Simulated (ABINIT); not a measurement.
# Quasiparticle gap of CsI (Pm-3m) in ABINIT

Aim: the G0W0 gap of CsI (Pm-3m) on PBE, step by step.

Main program and level: ABINIT 10.8.3; PBE and many-body steps on it, plane waves.

## Step 1: Set-up

The structure is cubic, space group Pm-3m (No. 221). Conventional cell: a = 4.567 Å, b = 4.567 Å, c = 4.567 Å, α = 90.00°, β = 90.00°, γ = 90.00°. Nearest to Cs lie 8 I at 3.95 Å. Nearest to I lie 8 Cs at 3.95 Å. Farther neighbours and most contacts between anions are not listed.

The cell and positions come from the Crystallography Open Database and are kept as given unless a step says otherwise. Spin-orbit coupling is left out unless a step names it.

## Step 2: Ground state

This step: ABINIT 10.8.3; DFT, PBE, plane waves, norm-conserving pseudopotentials.

The ground-state density comes first.

run.abi reads:

```
acell 3*1.0 Angstrom
rprim 
  4.566700000000 0.000000000000 0.000000000000
  0.000000000000 4.566700000000 0.000000000000
  0.000000000000 0.000000000000 4.566700000000
ntypat 2
znucl 55 53
natom 2
typat 1 2
xred 
  0.000000000000 0.000000000000 0.000000000000
  0.500000000000 0.500000000000 0.500000000000
pp_dirpath "pseudos"
pseudos "Cs.upf, I.upf"
ecut 31
ngkpt 4 4 4
nshiftk 1
shiftk 0 0 0
kptopt 1
chksymbreak 0
nband 13
occopt 1
tolvrs 1e-10
nstep 60
prtwf 0
optforces 0
optstress 0
indata_prefix "in"
outdata_prefix "out"
tmpdata_prefix "tmp"
```

On the command line:

```
$ OMP_NUM_THREADS=1 mpirun -n 8 abinit run.abi > log
```

Numbers of over 12 decimals in the logs are rounded to 6 here.

The program printed:

```text
.Version 10.8.3 of ABINIT. v10.8.2 released Aug 2026.

 Symmetries : space group Pm -3 m (#221); Bravais cP (primitive cubic)
================================================================================
 Values of the parameters that define the memory need of the present run
     intxc =       0    ionmov =       0      iscf =       7    lmnmax =       8
     lnmax =       8     mgfft =      45  mpssoang =       4    mqgrid =    3001
     natom =       2  nloc_mem =       1    nspden =       1   nspinor =       1
    nsppol =       1      nsym =      48    n1xccc =    2501    ntypat =       2
    occopt =       1   xclevel =       2
-    mband =          13        mffmem =           1         mkmem =           2
       mpw =        5320          nfft =       91125          nkpt =          10
================================================================================
  Rough estimation (10% accuracy) of disk space for files :
================================================================================

--------------------------------------------------------------------------------
------------- Echo of variables that govern the present computation ------------
--------------------------------------------------------------------------------
 -outvars: echo values of preprocessed input variables --------
            acell      1.8897261259E+00  1.8897261259E+00  1.8897261259E+00 Bohr

      chksymbreak           0
             ecut      3.10000000E+01 Hartree
-          fftalg         312

              ixc     -101130
              kpt      0.00000000E+00  0.00000000E+00  0.00000000E+00
                       2.50000000E-01  0.00000000E+00  0.00000000E+00
                       5.00000000E-01  0.00000000E+00  0.00000000E+00
                       2.50000000E-01  2.50000000E-01  0.00000000E+00
                       5.00000000E-01  2.50000000E-01  0.00000000E+00
                       5.00000000E-01  5.00000000E-01  0.00000000E+00
                       2.50000000E-01  2.50000000E-01  2.50000000E-01
                       5.00000000E-01  2.50000000E-01  2.50000000E-01
                       5.00000000E-01  5.00000000E-01  2.50000000E-01
                       5.00000000E-01  5.00000000E-01  5.00000000E-01
         kptrlatt        4    0    0      0    4    0      0    0    4
          kptrlen      3.45192492E+01
P           mkmem           2
            natom           2
            nband          13
            ngfft          45      45      45
             nkpt          10
            nstep          60
             nsym          48
           ntypat           2
              occ      2.000000  2.000000  2.000000  2.000000  2.000000  2.000000
                       2.000000  2.000000  0.000000  0.000000  0.000000  0.000000
                       0.000000
        optforces           0
        optstress           0
            prtwf           0
            rprim      4.5667000000E+00  0.0000000000E+00  0.0000000000E+00
                       0.0000000000E+00  4.5667000000E+00  0.0000000000E+00
[...]
spgroup         221

           tolvrs      1.00000000E-10

             xred      0.0000000000E+00  0.0000000000E+00  0.0000000000E+00
[...]
znucl       55.00000   53.00000

================================================================================

 chkinp: Checking input parameters for consistency.

================================================================================
== DATASET  1 ==================================================================
-   mpi_nproc: 8, omp_nthreads: 1 (-1 if OMP is not activated)
-    --> not optimal distribution: autoparal keyword recommended in input file <--

--- !DatasetInfo
iteration_state: {dtset: 1, }
dimensions: {natom: 2, nkpt: 10, mband: 13, nsppol: 1, nspinor: 1, nspden: 1, mpw: 5320, }
cutoff_energies: {ecut:  31.0, pawecutdg:  -1.0, }
electrons: {nelect:   1.60000000E+01, charge:   0.00000000E+00, occopt:   1.00000000E+00, tsmear:   1.00000000E-02, }

 Real(R)+Recip(G) space primitive vectors, cartesian coordinates (Bohr,Bohr^-1):
 R(1)=  8.6298123  0.0000000  0.0000000  G(1)=  0.1158774  0.0000000  0.0000000
 R(2)=  0.0000000  8.6298123  0.0000000  G(2)=  0.0000000  0.1158774  0.0000000
 R(3)=  0.0000000  0.0000000  8.6298123  G(3)=  0.0000000  0.0000000  0.1158774
 Unit cell volume ucvol=  6.4269371E+02 bohr^3
 Angles (23,13,12)=  9.00000000E+01  9.00000000E+01  9.00000000E+01 degrees

 getcut: wavevector=  0.0000  0.0000  0.0000  ngfft=  45  45  45
         ecut(hartree)=     31.000   => boxcut(ratio)=   2.03425

--- Pseudopotential description ------------------------------------------------
- Cs Generated using ONCVPSP code by D. R. Hamann
- 55.00000   9.00000  171031                  znucl, zion, pspdat
12 -101130 3 -1 2414                          pspcod,pspxc,lmax,lloc,mmax
     nproj     2     2     2     2
  pspatm : epsatm=   22.81663564
         --- l  ekb(1:nproj) -->
[...]
pspatm: atomic psp has been read  and splines computed

- I Generated using ONCVPSP code by D. R. Hamann
- 53.00000   7.00000  171031                  znucl, zion, pspdat
12 -101130 2 -1 1196                          pspcod,pspxc,lmax,lloc,mmax
     nproj     2     2     2     0
  pspatm : epsatm=   19.17056757
         --- l  ekb(1:nproj) -->
[...]
2    4.134838    0.711910
 pspatm: atomic psp has been read  and splines computed

   6.71795251E+02                                ecore*ucvol(ha*bohr**3)
--------------------------------------------------------------------------------

_setup2: Arith. and geom. avg. npw (full set) are    5296.047    5296.008

================================================================================

--- !BeginCycle
iteration_state: {dtset: 1, }
solver: {iscf: 7, nstep: 60, nline: 4, wfoptalg: 0, }
tolerances: {tolvrs: 1.00E-10, }

     iter   Etot(hartree)      deltaE(h)  residm     vres2
 ETOT  1  -36.409372414613    -3.641E+01 1.603E-02 7.945E+01
 ETOT  2  -36.426373695827    -1.700E-02 7.998E-04 2.697E+00
 ETOT  3  -36.426507158467    -1.335E-04 7.483E-04 2.923E-01
 ETOT  4  -36.426522400633    -1.524E-05 2.651E-04 9.044E-03
 ETOT  5  -36.426523025049    -6.244E-07 1.443E-04 1.939E-04
 ETOT  6  -36.426523056510    -3.146E-08 5.349E-05 7.819E-06
 ETOT  7  -36.426523059484    -2.973E-09 2.756E-05 1.104E-07
 ETOT  8  -36.426523059788    -3.039E-10 1.861E-05 4.914E-09
 ETOT  9  -36.426523059821    -3.288E-11 1.194E-05 2.615E-09
 ETOT 10  -36.426523059826    -5.315E-12 2.165E-05 1.860E-10
 ETOT 11  -36.426523059826     9.948E-14 1.420E-05 8.099E-11

 At SCF step   11       vres2   =  8.10E-11 < tolvrs=  1.00E-10 =>converged.

--- !ResultsGS
iteration_state: {dtset: 1, }
comment   : Summary of ground state results
lattice_vectors:
- [  8.6298123,   0.0000000,   0.0000000, ]
- [  0.0000000,   8.6298123,   0.0000000, ]
- [  0.0000000,   0.0000000,   8.6298123, ]
lattice_lengths: [   8.62981,    8.62981,    8.62981, ]
lattice_angles: [ 90.000,  90.000,  90.000, ] # degrees, (23, 13, 12)
lattice_volume:   6.4269371E+02
convergence: {deltae:  9.948E-14, res2:  8.099E-11, residm:  1.420E-05, diffor:  0.000E+00, }
etotal    :  -3.64265231E+01
entropy   :   0.00000000E+00
fermie    :   5.05862538E-02
cartesian_stress_tensor: null
pressure_GPa: null
xred      :
- [  0.0000E+00,   0.0000E+00,   0.0000E+00, Cs]
- [  5.0000E-01,   5.0000E-01,   5.0000E-01,  I]
cartesian_forces: null
force_length_stats: {min: null, max: null, mean: null, }

 Integrated electronic density in atomic spheres:
 ------------------------------------------------
 Atom  Sphere_radius  Integrated_density
    1        2.00000          4.46203383
    2        2.00000          2.89347394
================================================================================

 ----iterations are completed or convergence reached----

 Mean square residual over all n,k,spin=   13.438E-08; max=  14.201E-06
 reduced coordinates (array xred) for    2 atoms
       0.000000000000      0.000000000000      0.000000000000
       0.500000000000      0.500000000000      0.500000000000
 rms dE/dt=  0.0000E+00; max dE/dt=  0.0000E+00; dE/dt below (all hartree)
    1       0.000000000000      0.000000000000      0.000000000000
    2       0.000000000000      0.000000000000      0.000000000000

 cartesian coordinates (angstrom) at end:
    1      0.000000     0.000000     0.000000
    2      2.283350     2.283350     2.283350
 length scales=  1.889726125908  1.889726125908  1.889726125908 bohr
              =  1.000000000000  1.000000000000  1.000000000000 angstroms
 prteigrs : about to open file out_EIG
 Fermi (or HOMO) energy (hartree) =   0.05059   Average Vxc (hartree)=  -0.28714
 Eigenvalues (hartree) for nkpt=  10  k points:
 kpt#   1, nband= 13, wtk=  0.01563, kpt=  0.0000  0.0000  0.0000 (reduced coord)
  -0.69853   -0.34094   -0.20967   -0.20967   -0.20967    0.04743    0.04743    0.04743
   0.19327    0.20470    0.20470    0.33663    0.33663
 prteigrs : prtvol=0 or 1, do not print more k-points.

--- !EnergyTerms
iteration_state     : {dtset: 1, }
comment             : Components of total free energy in Hartree
kinetic             :  8.35023050457694E+00
hartree             :  4.04658032339050E+00
xc                  : -1.09038197485018E+01
Ewald energy        : -2.72249608835930E+01
psp_core            :  1.04528057630012E+00
local_psp           : -1.69333589350831E+01
non_local_psp       :  5.19352510308438E+00
total_energy        : -3.64265230598259E+01
total_energy_eV     : -9.91216188579056E+02
band_energy         : -3.19734720522822E+00

== END DATASET(S) ==============================================================
================================================================================

 -outvars: echo values of variables after computation  --------
           etotal     -3.6426523060E+01
            nband          13
             nkpt          10
          spgroup         221
 [... the other variables as echoed above ...]

 Calculation completed.
```

The job ended after 10 s (8 MPI ranks of Intel Xeon Platinum 8259CL at 2.50GHz (Skylake/Cascade Lake), shared host; peak memory 0.72 GiB).

Numbers from this step:

| Quantity | Value |
| --- | --- |
| total energy | -991.2162 eV |
| gap | 3.883 eV |
| k of the valence top | 0.5, 0.5, 0 |
| k of the conduction bottom | 0, 0, 0 |
| least direct gap | 3.969 eV |

The gap is indirect, with the least direct gap 0.09 eV higher.

## Step 3: Empty states on the mesh, 4×4×4 mesh, 170 bands

The sums over transitions need many empty states on a uniform mesh; this step solves for them.

Changes to run.abi since step 2:

```diff
@@ -20,9 +20,10 @@
 chksymbreak 0
-nband 13
+irdden 1
+istwfk *1
+nband 170
+prtvol 0
+optdriver 6
+gwr_task "HDIAGO"
+paral_kgb 0
 occopt 1
-tolvrs 1e-10
-nstep 60
-prtwf 0
-optforces 0
-optstress 0
 indata_prefix "in"
```

The program printed:

```text
[banner, memory and clock lines left out]
.Version 10.8.3 of ABINIT. v10.8.2 released Aug 2026.

 Symmetries : space group Pm -3 m (#221); Bravais cP (primitive cubic)
[... echo of the input left out ...]
== DATASET  1 ==================================================================
-   mpi_nproc: 8, omp_nthreads: 1 (-1 if OMP is not activated)

--- !DatasetInfo
iteration_state: {dtset: 1, }
dimensions: {natom: 2, nkpt: 10, mband: 170, nsppol: 1, nspinor: 1, nspden: 1, mpw: 5400, }
cutoff_energies: {ecut:  31.0, pawecutdg:  -1.0, }
electrons: {nelect:   1.60000000E+01, charge:   0.00000000E+00, occopt:   1.00000000E+00, tsmear:   1.00000000E-02, }

.Using double precision arithmetic; gwpc =  8

- Reading GS density from: in_DEN

--- Pseudopotential description ------------------------------------------------
- Cs Generated using ONCVPSP code by D. R. Hamann
- 55.00000   9.00000  171031                  znucl, zion, pspdat
12 -101130 3 -1 2414                          pspcod,pspxc,lmax,lloc,mmax
     nproj     2     2     2     2
  pspatm : epsatm=   22.81663564
         --- l  ekb(1:nproj) -->
             0    6.176104    0.756334
             1    6.263084    0.786397
             2    3.737592    0.906929
             3   -9.272327   -2.535859
 pspatm: atomic psp has been read  and splines computed

- I Generated using ONCVPSP code by D. R. Hamann
- 53.00000   7.00000  171031                  znucl, zion, pspdat
12 -101130 2 -1 1196                          pspcod,pspxc,lmax,lloc,mmax
     nproj     2     2     2     0
  pspatm : epsatm=   19.17056757
         --- l  ekb(1:nproj) -->
             0    5.955518    0.916455
             1    4.011347    0.742302
             2    4.134838    0.711910
 pspatm: atomic psp has been read  and splines computed

   6.71795251E+02                                ecore*ucvol(ha*bohr**3)

 Total charge density [el/Bohr^3]
)     Maximum=    1.7577E-01  at reduced coord.    0.8444    0.9778    0.9778
)     Minimum=    1.6765E-03  at reduced coord.    0.4889    0.0000    0.0000
   Integrated=    1.6000E+01

 === KS gaps after direct diagonalization ===
 Indirect band gap semiconductor
 Fundamental gap:     3.883 (eV)
   VBM:     1.377 (eV) at k: [ 5.0000E-01,  5.0000E-01,  0.0000E+00]
   CBM:     5.259 (eV) at k: [ 0.0000E+00,  0.0000E+00,  0.0000E+00]
 Direct gap:         3.968 (eV) at k: [ 0.0000E+00,  0.0000E+00,  0.0000E+00]

== END DATASET(S) ==============================================================

 -outvars: echo values of variables after computation  --------
           etotal      0.0000000000E+00
            nband         170
             nkpt          10
          spgroup         221
 [... the other variables as echoed above ...]

 Calculation completed.
```

It took 3.6 min on 8 MPI ranks; peak memory 12 GiB.

This step gave:

```
gap                                                           : 3.883 eV
k of the valence top                                          : 0.5, 0.5, 0
k of the conduction bottom                                    : 0, 0, 0
least direct gap                                              : 3.968 eV
k points computed                                             : 10
lowest point of the top converged band, above the valence top : 71.8870 eV
```

On this mesh the gap is 3.883 eV.

## Step 4: Screening, 4×4×4 mesh, 162 bands, screening to 136.1 eV

The RPA dielectric matrix is built and inverted for each q.

This step: RPA screening on PBE, plane waves, norm-conserving pseudopotentials.

Changes to run.abi since step 3:

```diff
@@ -20,10 +20,11 @@
 chksymbreak 0
-irdden 1
 istwfk *1
-nband 170
-prtvol 0
-optdriver 6
-gwr_task "HDIAGO"
-paral_kgb 0
 occopt 1
+irdwfk 1
+optdriver 3
+nband 162
+ecuteps 5
+inclvkb 2
+awtr 1
+symchi 1
 indata_prefix "in"
```

The program printed:

```text
.Version 10.8.3 of ABINIT. v10.8.2 released Aug 2026.

 Symmetries : space group Pm -3 m (#221); Bravais cP (primitive cubic)
[... echo of the input left out ...]
== DATASET  1 ==================================================================
-   mpi_nproc: 8, omp_nthreads: 1 (-1 if OMP is not activated)

--- !DatasetInfo
iteration_state: {dtset: 1, }
dimensions: {natom: 2, nkpt: 10, mband: 162, nsppol: 1, nspinor: 1, nspden: 1, mpw: 5400, }
cutoff_energies: {ecut:  31.0, pawecutdg:  -1.0, }
electrons: {nelect:   1.60000000E+01, charge:   0.00000000E+00, occopt:   1.00000000E+00, tsmear:   1.00000000E-02, }

 SCREENING: Calculation of the susceptibility and dielectric matrices

 Based on a program developped by R.W. Godby, V. Olevano, G. Onida, and L. Reining.
 Incorporated in ABINIT by V. Olevano, G.-M. Rignanese, and M. Torrent.
.Using double precision arithmetic ; gwpc =  8

[... cell and pseudopotentials left out ...]
--------------------------------------------------------------------------------

 ==== K-mesh for the wavefunctions ====
 Number of points in the irreducible wedge :    10
[... list of points left out ...]
 Together with 48 symmetry operations and time-reversal symmetry
 yields    64 points in the full Brillouin Zone.

 ==== Q-mesh for the screening function ====
 Number of points in the irreducible wedge :    10
[... list of points left out ...]
 Together with 48 symmetry operations and time-reversal symmetry
 yields    64 points in the full Brillouin Zone.

 setmesh: FFT mesh size selected  =    32x   32x   32
          total number of points  =        32768

 vcoul_init : cutoff-mode = AUXILIARY_FUNCTION
 q-points for optical limit:   1
     1)      0.000010    0.000020    0.000030

- screening: taking advantage of time-reversal symmetry
- Maximum band index for partially occupied states nbvw = 8
- Remaining bands to be divided among processors   nbcw = 154
- Number of bands treated by each node ~19

 Number of electrons calculated from density =   16.0000; Expected =   16.0000
 average of density, n =  0.024895
 r_s =    2.1245
 omega_plasma =   15.2200 [eV]

 calculating chi0 at frequencies [eV] :
  1    0.000000E+00    0.000000E+00
  2    0.000000E+00    1.521996E+01

--------------------------------------------------------------------------------
  q-point number  1        q = ( 0.000000, 0.000000, 0.000000) [r.l.u.]
--------------------------------------------------------------------------------
[... chi0 elements left out ...]
 For q-point:  0.000010 0.000020 0.000030
  dielectric constant =   3.1234
  dielectric constant without local fields =   3.8025

  Average fulfillment of the sum rule on Im[epsilon] for q-point    1 :     95.14  [%]
[... wings left out ...]
  q-point number  2        q = ( 0.250000, 0.000000, 0.000000) [r.l.u.]
--------------------------------------------------------------------------------
[... chi0 elements left out ...]
  Average fulfillment of the sum rule on Im[epsilon] for q-point    2 :    104.90  [%]

 [... 8 further q-points ...]
```

It took 67 s on 8 MPI ranks; peak memory 2.2 GiB; 8.8 min of CPU time.

Numbers from this step:

* ε∞ with local fields, on this mesh, along the program's q direction: 3.123
* the same without local fields: 3.803
* plasma frequency: 15.22 eV
* plane waves in the screening matrix: 341

Local fields lower ε∞ by 18 %.

(Part 1 of 2 ends here.)

[Paths, hosts, dates, memory and timing lines, banners, echoed tables and standing remarks are left out of the program output.]

[Logs are printed without paths, hosts, clocks, repeated set-up lines and the standing remarks that a program may print on its own settings, such as how far it seeks lower states.]

[Runs of the session that timed out or met a known fault of the program may be left out.]

[Hosts, paths, dates, database ids (printed as entryN), source tags and the programs' standing remarks are cut or masked in the printed files.]

[G0W0 gaps are taken among the corrected bands and points alone; a level outside them can change the order at an edge.]

[Where the unnamed code stands beside ABINIT at settings called matched, ABINIT's density can come from a denser mesh and the files from another edition; pairs whose starting gaps differed by over 0.03 eV were left out, so agreement reads better than it is.]
